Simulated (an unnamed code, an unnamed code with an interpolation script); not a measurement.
# From a coarse GW mesh to bands everywhere: Te2Mo (P6_3/mmc)

Wanted: quasiparticle gap and band widths of Te2Mo (P6_3/mmc) over the whole zone.

Program: the unnamed code. Level of theory: LDA, Wannier functions and G0W0, plane waves, PAW. Results are calculated unless marked as measured.

**Experimental background.**

- Gap 0.96 ± 0.02 eV: smallest (indirect) quasiparticle gap from STS band onsets; scanning tunneling spectroscopy; 77 K; bulk crystal (um-thick flakes cleaved in ultrahigh vacuum) (“Surface transport and band gap structure of exfoliated 2H-MoTe2 crystals”, 2014, arxiv:1407.1219).

- Gap 1.06 eV: direct gap at K (A transition); photoreflectance; 295 K; bulk crystal (commercial Bridgman-grown bulk crystal) (“Photoacoustic and modulated reflectance studies of indirect and direct band gap in van der Waals crystals”, 2017, pmc:5684221).

- Gap 1.03 eV: direct optical gap (A exciton hot luminescence) from PL; photoluminescence; 300 K; bulk crystal (thick exfoliated flake, about 50 layers or more) (“Direct versus indirect band gap emission and exciton-exciton annihilation in atomically thin molybdenum ditelluride (MoTe2)”, 2016, arxiv:1602.03071).

- Gap 0.88 ± 0.05 eV: indirect optical gap from extrapolated square root of absorption; phonon energy not resolved; optical transmission spectroscopy; 300 K; bulk crystal (exfoliated flakes 32 nm to 20 um thick, from chemical vapour transport crystal) (“Surface transport and band gap structure of exfoliated 2H-MoTe2 crystals”, 2014, arxiv:1407.1219).

- Gap 0.94 eV: indirect optical gap from PL (phonon-assisted emission peak); photoluminescence; 300 K; bulk crystal (thick exfoliated flake, about 50 layers or more) (“Direct versus indirect band gap emission and exciton-exciton annihilation in atomically thin molybdenum ditelluride (MoTe2)”, 2016, arxiv:1602.03071).

This is a selection; 1 further report is not listed.

Most raw output is cut from this account.

**1. Set-up**

Symmetry: P6_3/mmc, No. 194, hexagonal system. Conventional cell: a = 3.518 Å, b = 3.518 Å, c = 13.974 Å, α = 90.00°, β = 90.00°, γ = 120.00°. Nearest to Te lie 3 Mo at 2.72 Å. Nearest to Mo lie 6 Te at 2.72 Å. Farther neighbours and most contacts between anions are not listed.

The cell and positions come from the Crystallography Open Database and are kept as given unless a step says otherwise. Spin-orbit coupling is left out unless a step names it.

**2. LDA bands**

The cheap functional maps the bands first; the places of the edges decide which points the dearer methods must see.

This step: DFT, LDA, plane waves, PAW; PAW set soft_1.

input.yaml

```yaml
crystal:
  lattice:
    - [3.5182, 0.0, 0.0]
    - [-1.7591, 3.0468505756, 0.0]
    - [0.0, 0.0, 13.9736]
  atoms:
    - { symbol: Te, position: [0.3333333333, 0.6666666667, 0.621] }
    - { symbol: Te, position: [0.6666666667, 0.3333333333, 0.121] }
    - { symbol: Te, position: [0.3333333333, 0.6666666667, 0.879] }
    - { symbol: Te, position: [0.6666666667, 0.3333333333, 0.379] }
    - { symbol: Mo, position: [0.3333333333, 0.6666666667, 0.25] }
    - { symbol: Mo, position: [0.6666666667, 0.3333333333, 0.75] }
kpoints:
  mp_grid: { grid: [6, 6, 2] }
  band_path:
    path:
      - [[0.0, 0.0, 0.0], [0.5, 0.0, 0.0], [0.33333333, 0.33333333, 0.0], [0.0, 0.0, 0.0], [0.0, 0.0, 0.5], [0.5, 0.0, 0.5], [0.33333333, 0.33333333, 0.5], [0.0, 0.0, 0.5]]
      - [[0.5, 0.0, 0.5], [0.5, 0.0, 0.0]]
      - [[0.33333333, 0.33333333, 0.5], [0.33333333, 0.33333333, 0.0]]
    npoints: 10
hamiltonian:
  xc: lda
  pseudopotentials: { kind: paw, paw: { folder: soft_1 }, xc_functional: pbe }
scf:
  occupations: { method: fermi_dirac, width: 0.02 }
  n_extra_bands: 79
output:
  eigenvalues: true
  forces: true
  stress: true
  fatbands: true
  write_density: true
  write_potential: true
  elf: true
  volumetric_format: npy
```

The run is started by

```sh
> dft run input.yaml --threads 3 --pin off --max-ram 92160MiB --backend cuda --events-out ev --progress --plain --runs-dir out --devices 1 --max-vram 13GiB
```

Run time: 12 s. Hardware: 1 × NVIDIA H100 80GB HBM3 (shared by 6 runs) with 3 threads of AMD EPYC 7R13 (Zen 3), shared host; peak memory 1.1 GiB; 20 s of CPU time.

This step gave:

```
pressure             : -3.030 GPa
filled bands         : 46
gap                  : 0.6845 eV
valence top at       : Γ
conduction bottom at : k = (0.200, 0.200, 0.000)
least direct gap     : 1.032 eV
```

The gap is indirect, with the least direct gap 0.35 eV higher.

The electronic bands at the labelled points (eV, zero at the top of the highest nominally filled band):

```
    point  band 43  band 44  band 45  band 46  band 47  band 48  band 49  band 50
        Γ    -1.02    -1.02    -0.31     0.00     2.88     2.88     3.01     3.01
  halfway    -1.15    -1.08    -0.90    -0.83     1.16     1.77     1.86     1.90
        M    -1.00    -0.94    -0.60    -0.31     1.26     1.31     1.44     1.77
  halfway    -1.94    -1.62    -0.52    -0.27     1.17     1.30     1.74     1.78
        K    -1.82    -1.82    -0.32    -0.08     0.95     0.95     1.15     2.17
  halfway    -1.09    -0.83    -0.82    -0.68     0.80     1.55     1.56     1.58
        Γ    -1.02    -1.02    -0.31     0.00     2.88     2.88     3.01     3.01
  halfway    -1.02    -1.02    -0.20    -0.02     2.89     2.89     2.97     2.97
        A    -1.03    -1.03    -0.08    -0.08     2.92     2.92     2.92     2.92
  halfway    -1.18    -1.18    -0.88    -0.88     1.44     1.44     1.99     1.99
        L    -0.95    -0.95    -0.46    -0.46     1.28     1.28     1.62     1.62
  halfway    -1.88    -1.88    -0.39    -0.39     1.25     1.25     1.79     1.79
        H    -1.99    -1.99    -0.22    -0.22     0.96     0.96     1.62     1.62
  halfway    -1.07    -1.07    -0.73    -0.73     1.09     1.09     1.70     1.70
        A    -1.03    -1.03    -0.08    -0.08     2.92     2.92     2.92     2.92
jump to L    -0.95    -0.95    -0.46    -0.46     1.28     1.28     1.62     1.62
  halfway    -0.98    -0.95    -0.56    -0.36     1.26     1.30     1.49     1.73
        M    -1.00    -0.94    -0.60    -0.31     1.26     1.31     1.44     1.77
jump to H    -1.99    -1.99    -0.22    -0.22     0.96     0.96     1.62     1.62
  halfway    -1.90    -1.90    -0.30    -0.13     0.96     0.96     1.28     1.99
        K    -1.82    -1.82    -0.32    -0.08     0.95     0.95     1.15     2.17
```

Valence density in the ac plane at fractional y = 0.333, with atoms of Te and Mo within 0.2 Å of it. It is the smooth field of the valence electrons, not physical close to the nuclei.

Values in e/Å³, 24 rows by 14 columns, each cell a mean:
```
 0  0  0  0  0  0  0  0  0  0  0  0  0  0
 0  0  0  0  0  0  0  0  0  0  0  0  0  0
 0  0  0  0  0  0  0  0  0  0  0  0  0  0
 0  0  0  0  0  0  0  0  0  0  0  0  0  0
 0  0  0  0  0  0  0  1  2  2  2  1  1  0
 0  0  0  0  0  0  1  4  6  7  6  5  2  1
 0  0  0  0  0  0  1  3  5  5  5  4  2  1
 0  0  0  0  0  0  0  1  1  1  1  1  0  0
 0  0  0  0  0  0  0  0  0  0  0  0  0  0
 0  0  0  0  0  0  0  0  0  0  0  0  0  0
 0  0  0  0  0  0  0  0  0  0  0  0  0  0
 0  0  0  0  0  0  0  0  0  0  0  0  0  0
 0  0  0  0  0  0  0  0  0  0  0  0  0  0
 0  0  0  0  0  0  0  1  2  3  2  1  1  0
 0  0  0  0  0  0  1  4 10 15 13  6  2  1
 0  0  0  0  0  0  1  2  6  8  7  3  1  1
 0  0  0  0  0  0  0  0  1  1  1  1  0  0
 0  0  0  0  0  0  0  0  0  0  0  0  0  0
 0  0  0  0  0  0  0  0  0  0  0  0  0  0
 0  0  0  0  0  0  0  1  1  2  2  1  1  0
 0  0  0  0  0  0  1  4  9 13 11  5  2  1
 0  0  0  0  0  0  1  3  8 11  9  5  2  1
 0  0  0  0  0  0  0  1  1  1  1  1  0  0
 0  0  0  0  0  0  0  0  0  0  0  0  0  0
```
Columns run along a (3.5 Å), rows up along c (14.0 Å). Atoms in or near the plane, at fractional coordinates: Te at (0.67, 0.12), Te at (0.67, 0.38), Mo at (0.67, 0.75).

ELF in the ac plane at fractional y = 0.333, with atoms of Te and Mo within 0.2 Å of it. It is the smooth field of the valence electrons, not physical close to the nuclei.

Values, 24 rows by 14 columns, each cell a mean:
```
0.26 0.37 0.43 0.40 0.30 0.19 0.11 0.06 0.06 0.06 0.06 0.06 0.08 0.14
0.58 0.64 0.65 0.65 0.61 0.51 0.34 0.15 0.08 0.06 0.07 0.12 0.25 0.42
0.55 0.53 0.52 0.52 0.54 0.55 0.48 0.32 0.22 0.18 0.19 0.28 0.41 0.53
0.56 0.53 0.51 0.52 0.55 0.55 0.47 0.32 0.25 0.22 0.23 0.29 0.40 0.52
0.39 0.47 0.50 0.49 0.42 0.32 0.28 0.37 0.48 0.52 0.50 0.42 0.31 0.29
0.20 0.27 0.33 0.31 0.22 0.24 0.46 0.69 0.65 0.52 0.58 0.69 0.59 0.33
0.23 0.31 0.38 0.35 0.26 0.23 0.38 0.62 0.66 0.62 0.64 0.65 0.50 0.29
0.49 0.53 0.54 0.54 0.51 0.42 0.32 0.29 0.33 0.36 0.35 0.30 0.29 0.36
0.55 0.51 0.49 0.50 0.54 0.56 0.51 0.36 0.26 0.22 0.24 0.32 0.44 0.55
0.57 0.56 0.56 0.56 0.57 0.54 0.45 0.27 0.17 0.13 0.14 0.22 0.37 0.51
0.53 0.62 0.65 0.64 0.57 0.43 0.25 0.10 0.05 0.04 0.04 0.08 0.17 0.33
0.14 0.20 0.24 0.23 0.16 0.11 0.09 0.12 0.16 0.19 0.17 0.13 0.10 0.09
0.21 0.09 0.05 0.06 0.16 0.33 0.52 0.67 0.71 0.73 0.72 0.69 0.60 0.44
0.52 0.27 0.12 0.17 0.43 0.61 0.62 0.54 0.44 0.38 0.40 0.50 0.59 0.64
0.53 0.38 0.23 0.29 0.50 0.53 0.44 0.22 0.07 0.05 0.05 0.15 0.35 0.49
0.54 0.39 0.26 0.31 0.50 0.55 0.47 0.29 0.17 0.12 0.14 0.24 0.39 0.52
0.34 0.21 0.16 0.18 0.29 0.43 0.51 0.49 0.43 0.40 0.41 0.46 0.51 0.49
0.19 0.21 0.24 0.23 0.20 0.20 0.24 0.28 0.27 0.27 0.27 0.28 0.26 0.22
0.21 0.19 0.20 0.19 0.20 0.25 0.32 0.37 0.36 0.34 0.35 0.37 0.35 0.29
0.44 0.27 0.18 0.22 0.37 0.52 0.54 0.45 0.37 0.32 0.34 0.42 0.51 0.55
0.54 0.41 0.27 0.33 0.51 0.53 0.43 0.22 0.09 0.06 0.07 0.16 0.34 0.48
0.54 0.35 0.19 0.26 0.49 0.56 0.49 0.30 0.14 0.09 0.11 0.23 0.41 0.53
0.45 0.20 0.09 0.13 0.35 0.59 0.67 0.65 0.60 0.56 0.58 0.63 0.67 0.66
0.12 0.07 0.06 0.06 0.09 0.18 0.32 0.49 0.58 0.62 0.60 0.53 0.40 0.25
```
Columns run along a (3.5 Å), rows up along c (14.0 Å). Atoms in or near the plane, at fractional coordinates: Te at (0.67, 0.12), Te at (0.67, 0.38), Mo at (0.67, 0.75).

**3. Wannier functions (Mo:4d Te:5p) on 12×12×4**

Localised functions give a small Hamiltonian that interpolates between mesh points at no cost.

This step: maximally localised Wannier functions, LDA, plane waves, PAW; PAW set soft_1.

input.yaml, the sections that differ from step 2:

```yaml
kpoints:
  mp_grid: { grid: [6, 6, 2] }
scf:
  occupations: { method: fixed }
  n_extra_bands: 79
output:
  wannier:
    kmesh: [12, 12, 4]
    projections: [{ species: Mo, l: d, shell: 4 }, { species: Te, l: p, shell: 5 }]
    minimise: true
    write_hr: true
    seedname: w
    conv_tol: 1.0e-06
    max_iter: 20000
    stability_check: false
    disentanglement:
      window: [6.11, 18.03]
      frozen_window: [6.11, 15.03]
      conv_tol: 1.0e-08
# crystal, hamiltonian: as in step 2
```

The job ended after 75 s (1 × NVIDIA H100 80GB HBM3 (shared by 6 runs) with 3 threads; peak memory 2.2 GiB; 97 s of CPU time).

w.win, one line in 2:

```text
! dft wannier90 interface
! states of the run's bands (counted from 1): 1-58
num_wann  = 22
conv_tol = 1e-6
dis_win_min = 6.11
dis_froz_min = 6.11
dis_num_iter = 10000
guiding_centres = true

Ang
      -1.7591000000016133        3.046850575597206                      0.0
end unit_cell_cart
begin atoms_frac
Te        0.6666666666666666       0.3333333333333333                    0.121
Te        0.6666666666666666       0.3333333333333333                    0.379
Mo        0.6666666666666666       0.3333333333333333                     0.75
```

This step gave:

* gauge-invariant spread: 52.38 Å²
* diagonal spread: 0.08915 Å²
* off-diagonal spread: 3.485 Å²
* total spread: 55.95 Å²
* least projectability: 0.5745
* localisation steps: 2090
* disentanglement steps: 33
* r.m.s. interpolation error: 0.001125 eV
* r.m.s. error near the gap: 0.001354 eV

Near the gap the model misses directly solved bands by 1.4 meV r.m.s. and by 16 meV at most in the window tested. This tests the starting bands, not the corrections carried with them.

Wannier functions, by row:

```
function  x (Å)  y (Å)  z (Å)  spread (Å²)  nearest atom  distance (Å)
       1      0  2.038  3.493        1.704           Mo5         0.007
       2      0  1.976  3.493        2.349           Mo5         0.056
       3      0  2.087  3.493        2.349           Mo5         0.056
       4      0  1.899  3.493        1.978           Mo5         0.133
       5      0  2.155  3.493        1.985           Mo5         0.124
       6  1.759  1.009  10.48        1.704           Mo6         0.007
       7  1.759  1.071  10.48        2.349           Mo6         0.056
       8  1.759  0.959  10.48        2.349           Mo6         0.056
       9  1.759  1.148  10.48        1.978           Mo6         0.133
      10  1.759  0.892  10.48        1.985           Mo6         0.124
      11      0  2.025  8.591        3.101           Te1         0.087
      12      0  2.018  8.712        2.851           Te1         0.037
      13      0   2.05  8.712        2.854           Te1         0.039
      14  1.759  1.022  1.604        3.101           Te2         0.087
      15  1.759  1.029  1.725        2.851           Te2         0.037
      16  1.759  0.996  1.725        2.854           Te2         0.039
      17      0  2.025  12.37        3.101           Te3         0.087
      18      0  2.018  12.25        2.851           Te3         0.037
      19      0   2.05  12.25        2.854           Te3         0.039
      20  1.759  1.022  5.383        3.101           Te4         0.087
      21  1.759  1.029  5.262        2.851           Te4         0.037
      22  1.759  0.996  5.262        2.854           Te4         0.039
```

Frozen up to 2.88 eV; above it the model need not follow the bands. The electronic bands at the labelled points (eV, zero at the valence-band top):

```
    point  band 43  band 44  band 45  band 46  band 47  band 48  band 49  band 50
        Γ    -1.02    -1.02    -0.31     0.00     2.88     2.88     3.01     3.01
  halfway    -1.14    -1.08    -0.90    -0.83     1.16     1.77     1.86     1.90
        M    -1.00    -0.94    -0.60    -0.31     1.26     1.31     1.44     1.77
  halfway    -1.94    -1.62    -0.52    -0.27     1.17     1.30     1.74     1.78
        K    -1.82    -1.82    -0.32    -0.08     0.95     0.95     1.15     2.17
  halfway    -1.09    -0.83    -0.82    -0.68     0.80     1.55     1.56     1.58
        Γ    -1.02    -1.02    -0.31     0.00     2.88     2.88     3.01     3.01
  halfway    -1.02    -1.02    -0.20    -0.02     2.89     2.89     2.97     2.97
        A    -1.03    -1.03    -0.08    -0.08     2.92     2.92     2.92     2.92
  halfway    -1.18    -1.18    -0.88    -0.88     1.44     1.44     1.99     1.99
        L    -0.95    -0.95    -0.46    -0.46     1.28     1.28     1.62     1.62
  halfway    -1.88    -1.88    -0.39    -0.39     1.25     1.25     1.79     1.79
        H    -1.99    -1.99    -0.22    -0.22     0.96     0.96     1.62     1.62
  halfway    -1.07    -1.07    -0.73    -0.73     1.09     1.09     1.70     1.70
        A    -1.03    -1.03    -0.08    -0.08     2.92     2.92     2.92     2.92
jump to L    -0.95    -0.95    -0.46    -0.46     1.28     1.28     1.62     1.62
  halfway    -0.98    -0.95    -0.56    -0.36     1.26     1.30     1.49     1.73
        M    -1.00    -0.94    -0.60    -0.31     1.26     1.31     1.44     1.77
jump to H    -1.99    -1.99    -0.22    -0.22     0.96     0.96     1.62     1.62
  halfway    -1.90    -1.90    -0.30    -0.13     0.96     0.96     1.28     1.99
        K    -1.82    -1.82    -0.32    -0.08     0.95     0.95     1.15     2.17
```

The same for Kohn-Sham, solved directly:

```
point  band 43  band 44  band 45  band 46  band 47  band 48  band 49  band 50
    Γ    -1.02    -1.02    -0.31     0.00     2.88     2.88     3.01     3.01
    M    -1.00    -0.94    -0.60    -0.31     1.26     1.31     1.44     1.77
    K    -1.82    -1.82    -0.32    -0.08     0.95     0.95     1.15     2.17
    Γ    -1.02    -1.02    -0.31     0.00     2.88     2.88     3.01     3.01
    A    -1.03    -1.03    -0.08    -0.08     2.92     2.92     2.92     2.92
    L    -0.95    -0.95    -0.46    -0.46     1.28     1.28     1.62     1.62
    H    -1.99    -1.99    -0.22    -0.22     0.96     0.96     1.62     1.62
    A    -1.03    -1.03    -0.08    -0.08     2.92     2.92     2.92     2.92
    L    -0.95    -0.95    -0.46    -0.46     1.28     1.28     1.62     1.62
    M    -1.00    -0.94    -0.60    -0.31     1.26     1.31     1.44     1.77
    H    -1.99    -1.99    -0.22    -0.22     0.96     0.96     1.62     1.62
    K    -1.82    -1.82    -0.32    -0.08     0.95     0.95     1.15     2.17
```

**4. G0W0 at every point of the mesh: 6×6×2 mesh, 624 empty bands, screening to 150 eV, PAW set soft_1 files**

G0W0 replaces the xc potential by the self-energy, built once from these orbitals. Only a window of levels is corrected, while the sums run over the empty bands that the input names.

This step: G0W0 on LDA, plane waves, PAW; PAW set soft_1.

input.yaml, the sections that differ from step 3:

```yaml
scf:
  occupations: { method: fixed }
gw:
  n_empty_bands: 624
  ecut_chi: 150.0
  qp_bands: [v14, c6]
  screening: { model: contour_deformation }
# crystal, kpoints, hamiltonian: as in step 3
# output: removed
```

Run time: 96 s. Hardware: 1 × NVIDIA H100 80GB HBM3 (shared by 6 runs) with 3 threads; peak memory 2.1 GiB; 2.8 min of CPU time.

Numbers from this step:

- bands summed: 670
- RPA ε∞ on this mesh (eigenvalues): 11.00, 19.87, 19.87
- plane waves in the screening matrix: 639
- q-points in the mesh: 72
- G0W0 gap on the mesh: 0.9996 eV
- k of the valence top: 0, 0, 0
- k of the conduction bottom: 0.1667, 0.1667, 0
- starting gap on the mesh: 0.7960 eV
- Z at the valence top: 0.7223
- Z at the conduction bottom: 0.7357
- least direct G0W0 gap on the computed points: 1.289 eV

The gap on the mesh goes from 0.80 eV to 1.00 eV, a correction of +0.20 eV. Between the two edge states, bare exchange in place of the xc potential would open the gap by 4.06 eV, and correlation takes back 3.85 eV. The start differs from the 0.68 eV found before because this mesh misses an edge.

(Continued in part 2 of 2.)

[Paths, hosts, dates, memory and timing lines, banners, echoed tables and standing remarks are left out of the program output.]

[Logs are printed without paths, hosts, clocks, repeated set-up lines and the standing remarks that a program may print on its own settings, such as how far it seeks lower states.]

[Runs of the session that timed out or met a known fault of the program may be left out.]

[Hosts, paths, dates, database ids (printed as entryN), source tags and the programs' standing remarks are cut or masked in the printed files.]
